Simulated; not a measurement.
## Lattice dynamics of SrNbO3 (Pm-3m)

Symmetry: Pm-3m, No. 221, cubic system. The conventional cell has a = 4.018 Å, b = 4.018 Å, c = 4.018 Å, α = 90.00°, β = 90.00°, γ = 90.00°. Nearest to Sr lie 12 O at 2.84 Å. Nb has 6 O at 2.01 Å nearest. Nearest to O lie 2 Nb at 2.01 Å and 4 Sr at 2.84 Å. Farther neighbours and most contacts between anions are not listed.

```xyz
5
Lattice="4.0180 0.0000 0.0000 0.0000 4.0180 0.0000 0.0000 0.0000 4.0180" Properties=species:S:1:pos:R:3 pbc="T T T"
Sr    2.0090    2.0090    2.0090
Nb    0.0000    0.0000    0.0000
O     0.0000    2.0090    0.0000
O     0.0000    0.0000    2.0090
O     2.0090    0.0000    0.0000
```

- method: DFT PBEsol, scalar-relativistic, plane waves, PAW; PAW set soft_1
- program: unnamed code
- settings of one run: cutoff 420 eV, 12×12×12 k-mesh, 4×4×4 q-mesh, Methfessel-Paxton occupations, smearing width 0.2 eV, PAW set soft 1
- cost: 4 runs, 15 min in all on 4 threads of Intel Xeon 6975P-C (Granite Rapids), shared host (the runs of this entry)
- notes: The program’s warnings: vibrations at or below zero. With no gap, or one that is small against the smearing, the frequencies hang on the k mesh and the smearing, most of all near Kohn anomalies. The phonon runs are without spin polarisation, although the cell has an odd electron count. The PAW files were made for PBE and serve the other functionals too. These are harmonic frequencies at zero temperature: anharmonic shifts, linewidths and thermal expansion are left out.
- space group after relaxation (within 0.01 Å): Pm-3m
- volume per atom: 13.0 Å³
- electronic character: no gap on this mesh
- highest optical mode at the zone centre (no LO-TO term): 618 cm⁻¹
- lowest optical zone-centre mode: 88.7 cm⁻¹
- lowest mode on the q mesh (acoustic modes at Γ apart): -95.3 cm⁻¹
- highest frequency on the path or at a solved wavevector: 772 cm⁻¹
- imaginary modes on the 4×4×4 q mesh: yes

Modes are clearly imaginary (beyond 10i cm⁻¹) at 3 of the 10 irreducible wavevectors, most at q = (0, -0.5, -0.5) (95.3i cm⁻¹), so this structure is not a minimum of the energy. The optical modes at Γ span 89 to 618 cm⁻¹.

[Logs are printed without paths, hosts, clocks, repeated set-up lines and the standing remarks that a program may print on its own settings, such as how far it seeks lower states.]

[Hosts, paths, dates, database ids (printed as entryN), source tags and the programs' standing remarks are cut or masked in the printed files.]
